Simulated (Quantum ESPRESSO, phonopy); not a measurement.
# BeS: pressure against volume, fitted and tested on a withheld row

The database entry behind the starting cell differs from later determinations by our own check (0.1 to 0.3 % short, probably kX units), so it need not match the best structure at ambient conditions.

System: BeS, 1 Be and 1 S in the cell, space group F-43m. From the study “Grüneisen parameters and expansion of BeS (F-43m)”.

Method: DFT LDA, scalar-relativistic, plane waves, GBRV ultrasoft pseudopotentials (Quantum ESPRESSO 7.5). Settings shared by all rows: cutoff 45 Ry. The q-mesh is coarse, and the expansion can converge slowly with it.

The table, with one value held back:

```csv
volume (Å³/atom),pressure (GPa)
13.382,3.282
13.589,1.577
13.796,-0.011
14.003,-1.488
14.21,-2.864
14.486,?
```

**Question.** What pressure should the row at volume = 14.486 Å³/atom hold? Fit a suitable law to the other rows.

**Law.** The bulk modulus is B = −dP/d ln V, and it changes with volume, so the pressure is fitted as a parabola in u = ln(V/14.003). In symbols, P = c0 + c1 u + c2 u², with pressure in GPa.

**Fit.** Least squares on 5 rows gives c0 = -1.48961, c1 = -96.4359 and c2 = 192.734.

```
volume (Å³/atom)          u  computed      fit  computed − fit
          13.382  -0.045361     3.282   3.2814          0.0006
          13.589  -0.030011     1.577   1.5781         -0.0011
          13.796  -0.014893    -0.011  -0.0107         -0.0003
          14.003          0    -1.488  -1.4896          0.0016
           14.21   0.014674    -2.864  -2.8632         -0.0008
```

At V = 14.003, where u = 0, the slope gives B = −dP/d ln V = 96.4 GPa. The fit crosses zero pressure at u = -0.015, V = 13.79 Å³/atom.

**Prediction.** At volume = 14.486 Å³/atom, u = 0.033911, so the law predicts -4.5382 GPa. The computed value is -4.551 GPa, 0.0128 below the prediction (0.3 % of it). The row lies beyond the fitted rows, so this is an extrapolation. The miss is 13 times the rms residual of the fit, 0.0010.

Wall times in the study that this comes from, which may hold more runs than are used here (LDA, BeS, cutoff 45 Ry), on shared hosts:

| program | run | atoms | k-mesh | supercell | hardware | runs | wall time |
| --- | --- | --- | --- | --- | --- | --- | --- |
| Quantum ESPRESSO's pw.x | SCF | 2 | 6×6×6 | – | 8 MPI ranks of Arm Neoverse N1 | 1 | 2.1 s |
| Quantum ESPRESSO's pw.x | cell relaxation | 2 | 8×8×8 | – | 8 MPI ranks of Arm Neoverse N1 | 1 | 10 s |
| Quantum ESPRESSO's pw.x | SCF | 2 | 8×8×8 | – | 8 MPI ranks of Arm Neoverse N1 | 6 | 3 to 3.2 s each |
| Quantum ESPRESSO's ph.x | phonons by linear response | 2 | 8×8×8 | – | 8 MPI ranks of Arm Neoverse N1 | 6 | 35 to 37 s each |
| Quantum ESPRESSO's pw.x | SCF | 16 in the unit cell | 3×3×3 | 2×2×2 | 4 MPI ranks of Arm Neoverse N1 | 7 | 1.9 to 2.3 min each |

Each time is that of one step. Some steps read the files of earlier runs, which need not all be listed here.

[Logs are printed without paths, hosts, clocks, repeated set-up lines and the standing remarks that a program may print on its own settings, such as how far it seeks lower states.]

[Hosts, paths, dates, database ids (printed as entryN), source tags and the programs' standing remarks are cut or masked in the printed files.]

[A step with changed settings may run another functional than the one named; its input shows which.]
